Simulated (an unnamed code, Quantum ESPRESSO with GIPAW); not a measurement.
# C_Q, η_Q and the second-order shift of 87Sr in SrH4N2

A plane-wave PAW calculation (PBEsol, the unnamed code) gives this electric field gradient, in 10²¹ V/m² and Cartesian axes, at one Sr site of SrH4N2 (atom 1; SrN6; site symmetry -4m2):

```
      2.3465        0.0000        0.0000
      0.0000        2.3465        0.0000
      0.0000        0.0000       -4.6931
```

87Sr has spin 9/2, Q = 0.305 barn and |γ|/2π = 1.8511 MHz/T. The cell is the I4_1/amd form of a database entry, atoms relaxed, static and at 0 K. The PAW files were made for PBE.

**Task.** Find C_Q, η_Q and ν_Q, and the shift and width of the central transition under fast MAS at 14.1 T and 20 T.

1. The tensor is symmetric and traceless. Its eigenvalues, ordered by size, are V_xx = 2.3465, V_yy = 2.3465 and V_zz = -4.6931.

2. η_Q = (V_xx − V_yy)/V_zz = 0.000.

3. C_Q = eQV_zz/h. One unit of 10²¹ V/m² with one barn gives 24.18 MHz, so C_Q = 24.18 × 0.305 × −4.6931 = -34.611 MHz. A spectrum shows its size, not its sign.

4. ν_Q = 3C_Q/[2I(2I−1)] = 1.442 MHz in size, and P_Q = |C_Q|√(1 + η²/3) = 34.611 MHz.

5. The resonances lie at ν0 = 26.10 and 37.02 MHz, so ν_Q/ν0 is 0.055 at most and second order holds. The centre of gravity moves by δ_Q = −(3/40)(P_Q/ν0)² F × 10⁶ ppm, with F = [I(I+1) − 3/4]/[I²(2I−1)²] = 0.01852: -2442 ppm at 14.1 T and -1214 ppm at 20 T.

6. Summing the second-order term over orientations gives a full width of 5233 ppm (137 kHz) and 2601 ppm (96 kHz). In ppm both fall as 1/B²: (14.1/20)² = 0.497. The spinning rate must pass the static width for this shape to show cleanly.

Run time: 4.5 s on 4 threads of Arm Neoverse V1, shared host (unnamed code, SCF and fields at the nuclei, PBEsol, SrH4N2, 14 atoms, k-mesh 7×7×7, cutoff 420 eV).

[Banner, clock, file and message-heading lines were taken out of the pw.x and gipaw.x logs.]

[Logs are printed without paths, hosts, clocks, repeated set-up lines and the standing remarks that a program may print on its own settings, such as how far it seeks lower states.]

[Hosts, paths, dates, database ids (printed as entryN), source tags and the programs' standing remarks are cut or masked in the printed files.]

[This study's Quantum ESPRESSO runs used a patched development version (8.0dev).]
